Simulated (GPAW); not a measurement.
# A resonance of the O K edge of Ta2O5 (Pmmm) against bond length

The cell was scaled uniformly, with the atoms at fixed fractional places, and the O K spectrum of atom 4 (2 Ta at 1.84 Å (linear, site symmetry mmm) at V × 1) was computed each time (GPAW, PBE, excited-electron core hole (neutral cell), 14-atom cell with 5.4 Å between holes, 5×5×5 k points, dipole transitions, Gaussian full width 0.9 eV up to 4 eV, rising linearly to 3.5 eV at 25 eV, without spin-orbit coupling). One of the maxima over 12 eV that can be followed through the series is drawn at random; its energy counts from each run's own zero, the lowest empty level, and is refined by a parabola through three grid points.

| volume | nearest distance R (Å) | maximum (eV) |
| --- | --- | --- |
| V × 0.94 | 1.801 | 13.82 |
| V × 0.97 | 1.820 | 13.62 |
| V × 1 | 1.839 | ? |
| V × 1.03 | 1.857 | 13.09 |
| V × 1.06 | 1.875 | 12.83 |

Question: A scattering resonance should follow E = a + b/R². Fit this to the given rows and predict the maximum at V × 1.

With x = 1/R²: 0.30830, 0.30190, 0.28999 and 0.28444 Å⁻², mean 0.29616; the mean of E is 13.340 eV. Σ(x − x̄)(E − Ē) = 0.01495 and Σ(x − x̄)² = 0.0003558, so b = 42.0 eV Å² and a = 13.340 − 42.0 × 0.29616 = 0.89 eV. The line passes the given rows within 0.04 eV. At R = 1.839 Å, x = 0.29569 and E = 13.32 eV. The run gives 13.36 eV: the interpolation misses by -0.04 eV, against a total move of 0.99 eV over the series. The offset a shouldn't be read as the rule's energy origin: the zero itself moves with volume. Over so small a range of R any smooth trend fits this form. The unit cell's mesh shows no gap over 0.35 eV. That is right for a metallic compound; for a small-gap or correlated insulator it would be the fault of the functional or of the assumed magnetic order, and the hole would be screened too well. The crystal has 4 inequivalent O sites and not all are shown here, while a measurement adds them all.

Wall times in the study that this comes from, which may hold more runs than are used here (GPAW, PBE, Ta2O5, cutoff 500 eV), all on 4 MPI ranks of AMD EPYC 9R14 (Zen 4), shared host:

| run | atoms | k-mesh | spectrum's k-mesh | empty bands | core hole | wall time |
| --- | --- | --- | --- | --- | --- | --- |
| SCF | 7 | 7×6×4 | – | – | – | 20 s |
| core-level spectrum | 14 | 4×4×4 | 5×5×5 | 129 | XCH | 2.1 min |
| core-level spectrum | 14 | 4×4×4 | 5×5×5 | 123 | XCH | 2.1 min |
| core-level spectrum | 14 | 4×4×4 | 5×5×5 | 126 | XCH | 2 min |
| core-level spectrum | 14 | 4×4×4 | 5×5×5 | 132 | XCH | 2.3 min |
| core-level spectrum | 14 | 4×4×4 | 5×5×5 | 135 | XCH | 2.2 min |

[Hosts, paths, dates, database ids (printed as entryN), source tags and the programs' standing remarks are cut or masked in the printed files.]

[Lists of maxima count a maximum above −3 eV only where it reaches 4 % of the highest in the window and stands out from its surroundings by 2 % of it (1.5 % where it reaches 55 %); shoulders and weaker maxima are passed over, and of the rest the first, up to two pre-edge ones and the few strongest are named.]
